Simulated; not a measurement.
# VI3: parallel and opposed starts, part 3 of 3

A self-consistent run ends on one state, which hangs on the start. Several orders of VI3 are therefore started and their energies compared.

Plane-wave spin-polarised DFT; first run at PBEsol with U = 3.2 eV on V d; each input names its own settings.

So far, largest site moment (μB): step 2 (run 1 (ferro ++)) 2.19; step 3 (run 2 (antiferro q=(0,1/2,0) +−+−)) 2.16; step 4 (run 3 (antiferro +−)) 2.19; step 5 (run 4 (antiferro q=(1/2,0,0) +−+−)) 2.19; step 6 (order 5, typed as antiferro q=(1/2,0,0) +−−+) 2.19.

In doubt: couplings from runs with rigid moments are approximate, which bears on exchange couplings and what follows from them.

### Step 7. Run 6 (ferro ++)

Level of this step: PBEsol with U = 3.2 eV on V d; plane-wave spin-polarised DFT, collinear, default PAW files, self-consistent single point.

An open shell under U can end in several orbital states, so this order is run again from the occupation matrices of the lowest run so far.

input.yaml

```yaml
crystal:
  lattice:
    - [10.4262464938, 0.0, 0.0]
    - [0.0, 3.6900645, 0.0]
    - [-5.1581957179, 0.0, 9.4860260978]
  atoms:
    - { symbol: V, position: [0.6658519, 0.5, 0.33631869], spin: 2.0 }
    - { symbol: V, position: [0.33332237, 0.0, 0.663478], spin: 2.0 }
    - { symbol: I, position: [0.78035947, 0.0, 0.21810028] }
    - { symbol: I, position: [0.43605355, 0.0, 0.21460341] }
    - { symbol: I, position: [0.77860816, 0.0, 0.55766804] }
    - { symbol: I, position: [0.2207009, 0.5, 0.78312095] }
    - { symbol: I, position: [0.56374453, 0.5, 0.78465183] }
    - { symbol: I, position: [0.22135912, 0.5, 0.44205781] }
magnetization:
  spin_polarized: true
kpoints:
  mp_grid: { grid: [4, 6, 4] }
hamiltonian:
  xc: pbesol
  hubbard:
    occupation_matrices:
      a0_more:
        matrix:
          - [0.9735, 0.12, -0.0001, 0.0089, 0.0]
          - [0.12, 0.2205, -0.0001, -0.0702, -0.0002]
          - [-0.0001, -0.0001, 0.402, 0.0, 0.0024]
          - [0.0089, -0.0702, 0.0, 0.9832, 0.0]
          - [0.0, -0.0002, 0.0024, 0.0, 0.4166]
      a0_less:
        matrix:
          - [0.062, -0.0034, 0.0, -0.0121, 0.0]
          - [-0.0034, 0.088, 0.0, 0.0014, 0.0001]
          - [0.0, 0.0, 0.2005, 0.0, -0.0014]
          - [-0.0121, 0.0014, 0.0, 0.045, 0.0]
          - [0.0, 0.0001, -0.0014, 0.0, 0.1943]
      a1_more:
        matrix:
          - [0.9863, 0.0677, -0.0001, 0.0013, 0.0]
          - [0.0677, 0.2033, 0.0, -0.0383, -0.0002]
          - [-0.0001, 0.0, 0.4015, 0.0, 0.0011]
          - [0.0013, -0.0383, 0.0, 0.9877, 0.0]
          - [0.0, -0.0002, 0.0011, 0.0, 0.4171]
      a1_less:
        matrix:
          - [0.0616, -0.0019, 0.0, -0.0119, 0.0]
          - [-0.0019, 0.0883, 0.0, 0.0007, 0.0001]
          - [0.0, 0.0, 0.2004, 0.0, -0.0007]
          - [-0.0119, 0.0007, 0.0, 0.0448, 0.0]
          - [0.0, 0.0001, -0.0007, 0.0, 0.194]
    sites:
      - { site: 0, l: d, u_eff: 3.2, starting_ns: [{ spin: up, occupation_matrix: a0_more }, { spin: down, occupation_matrix: a0_less }] }
      - { site: 1, l: d, u_eff: 3.2, starting_ns: [{ spin: up, occupation_matrix: a1_more }, { spin: down, occupation_matrix: a1_less }] }
    projectors: ortho-atomic
scf:
  occupations: { method: fermi_dirac, width: 0.1 }
  lower_state_search: "off"
checkpoint:
  write: ground.run
  compress: false
  write_wavefunctions: false
  write_every: 100000
```

Launch:

```
$ dft run input.yaml --threads 8 --pin off --max-ram 15360MiB --backend cpu --events-out ev --progress --plain --runs-dir out
```

Numbers of over 12 decimals in the logs are rounded to 6 here.

What it wrote:

```text
[...]
Crystal: 8 atoms, lattice volume = 364.961 Å³
Basis set: ecut = 420 eV, 7115 PW (Γ)
Bands: 80, of which v1, the nominal top of the filled ones, is band 64 counted from 1 (63 counted from 0)
Symmetry: 1 space group operations
k-points: 52 of 96 (time reversal used)
[...]
Starting moments: Σ|m| = 4 μB on 2 of 8 sites
[...]
Free energy (F): -50362.686991 eV
[...]
Internal energy: -50362.680108 eV  (E = F + TS)
E sigma→0 (E₀):  -50362.683550 eV
Entropy (-TS):   -0.006883 eV (-0.860 meV/atom)
Fermi energy:    3.805408 eV
[...]
--- Specified on-site occupations, and those of the state reported ---
  electrons in the specified blocks: 7.1706 specified, 7.1637 found
[...]
Occupation matrices written to <dir>
[key lines of the parts left out:]
SCF converged after 17 iterations
Magnetization: 4.0016 μB (66.0008 up, 61.9992 down)
```

Run time: 71 s. Hardware: 8 threads of Intel Xeon at 2.70GHz, shared host; peak memory 3 GiB.

The run ends ferromagnetic, with moments up to 2.19 μB.

It ends on the same state as the earlier run of this order.

### Step 8. The states side by side

Lowest of the starts tried; no proof of the ground state. Ranking, by row:

```
               typed order        final state  order kept  energy over the lowest (meV an atom)  energy (meV a magnetic atom)  largest moment (μB)  net moment (μB a cell)  atoms
antiferro q=(0,1/2,0) +-+-  antiferromagnetic         yes                                     0                             0                2.158                       0     16
antiferro q=(1/2,0,0) +--+  antiferromagnetic         yes                                 2.275                           9.1                2.186                       0     16
              antiferro +-  antiferromagnetic         yes                                 2.346                         9.384                2.186                       0      8
                  ferro ++      ferromagnetic         yes                                  2.35                         9.401                2.186                   4.002      8
antiferro q=(1/2,0,0) +-+-  antiferromagnetic         yes                                 2.423                         9.691                2.185                       0     16
```

### Step 9. Do the couplings give these energies?

Couplings from a run on the lowest state (rigid moments), the nearest shells, then any above a tenth of the largest J:

```
pair  distance (Å)  mean J (meV)  range within the shell (meV)
 V–V          3.69         -3.10                         0.014
 V–V          6.29      -0.00360                             0
 V–V          6.39        0.0448                             0
 V–V          6.64       -0.0176                             0
 V–V          7.38         -2.89                             0
 V–V          8.18       -0.0838                             0
 V–V          8.25       -0.0326                             0
 V–V          8.45       -0.0566                             0
```

With E = −Σ J e·e over ordered pairs, summed pair by pair out to 11.01 Å, the orders cost (meV a magnetic atom):

```
               typed order  self-consistent  from the couplings
antiferro q=(0,1/2,0) +-+-              0.0                 0.0
antiferro q=(1/2,0,0) +--+              9.1                12.0
              antiferro +-              9.4                12.1
                  ferro ++              9.4                12.7
antiferro q=(1/2,0,0) +-+-              9.7                12.7
```

### Step 10. Results

```
lowest state found                : antiferromagnetic (typed antiferro q=(0,1/2,0) +−+−)
largest site moment in that state : 2.16 μB
net moment a cell in that state   : 0 μB
next state                        : antiferromagnetic, 9.10 meV a magnetic atom higher
```

**Reading.** Of the runs that finished, the antiferromagnetic state from the start «antiferro q=(0,1/2,0) +−+−» lies lowest, with moments up to 2.16 μB, 9.1 meV a magnetic atom below the next, another antiferromagnetic state. The moments on V change by no more than 2 % between the orders, so they keep their size. A coupling run on the lowest state with moments reads a negative rotation (-16 meV a cell at q = (0.00, 0.33, 0.00) of its cell, a point of a coarse mesh), so another order, collinear or not, may lie lower; for orders in the ranking the self-consistent energies outweigh this reading. The couplings rank the orders as the self-consistent runs do; the largest miss is 3.27 meV, on an order at 9.40 meV.

Caveats: Only 5 distinct collinear end states were compared; further patterns, canted and longer-period orders are not in the ranking. The cell is a computed entry of a database, at its computed volume; whether it is the phase that this substance takes at low temperature was not checked, so the results belong to this structure alone. The program's own search for lower states was off in the run that this rests on.

[Logs and program files are shortened in this print: banners, set-up blocks, solver, clock and traceback lines can be left out without a mark of their own.]

[Logs are printed without paths, hosts, clocks, repeated set-up lines and the standing remarks that a program may print on its own settings, such as how far it seeks lower states.]

[Hosts, paths, dates, database ids (printed as entryN), source tags and the programs' standing remarks are cut or masked in the printed files.]

[Where a cell is said to come from a database of computed structures, the database is the Materials Project.]
